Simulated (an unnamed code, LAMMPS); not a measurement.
# Settings and their price: Li+ PF6- in gamma-butyrolactone and ethyl methyl carbonate and vinylene carbonate at 350 K (170 atoms)

Density of this cell: 1.17 g/cm³. The cell holds 170 atoms: 49 C, 35 O, 78 H, 1 P, 6 F and 1 Li. Its edges and angles: a = 12.523 Å, b = 12.523 Å, c = 12.523 Å, α = 90.0°, β = 90.0°, γ = 90.0°. 4 gamma-butyrolactone, 6 ethyl methyl carbonate, 3 vinylene carbonate, 1 Li+, 1 PF6- placed at random, at 1.17 g/cm³; overlaps pushed apart, then 10 ps at 550 K with stiff harmonic cages for PF6 and BF4 with UFF radii; Joung-Cheatham ions (J. Phys. Chem. B 112, 9020 (2008)); MMFF94 bonds, angles, torsions, charges and radii (Halgren, J. Comput. Chem. 17, 490 (1996)) in harmonic and 12-6 forms; charges of ions scaled by 0.8. Snapshot after 30 ps at 350 K and fixed volume.

Geometry: as built.

Reference run: Kohn-Sham DFT, PBE+D4, PAW (set soft_2), plane waves (unnamed code), cutoff 420 eV, Γ point, fixed occupations.

```
r.m.s. force component                           : 1.137 eV/Å
pressure                                         : 1.762 GPa
gap (highest filled to lowest empty level) : 4.057 eV
SCF cycles                                       : 11
time                                             : 9.2 s on 8 threads of AMD EPYC 9R45, shared host
```

Variants, in no order:
A. cutoff 500 eV
B. k-mesh 2×2×2
C. dispersion off
D. functional r2SCAN+D4 (500 eV)

Q: Order the variants from the smallest to the largest r.m.s. change of the forces.

B, A, C, D.

```csv
variant,"Δ force, r.m.s. (meV/Å)",share of r.m.s. force (%)
B. k-mesh 2×2×2,0.433,0.0381
A. cutoff 500 eV,4.27,0.376
C. dispersion off,8.08,0.711
D. functional r2SCAN+D4 (500 eV),206,18.1
```

[Logs are printed without paths, hosts, clocks, repeated set-up lines and the standing remarks that a program may print on its own settings, such as how far it seeks lower states.]

[Hosts, paths, dates, database ids (printed as entryN), source tags and the programs' standing remarks are cut or masked in the printed files.]

[The MMFF94 radii named for the starting cell were scaled by 0.96; in molecules described by MMFF94, hydrogen bound to N, O or S took a small fixed 12-6 site in their place.]
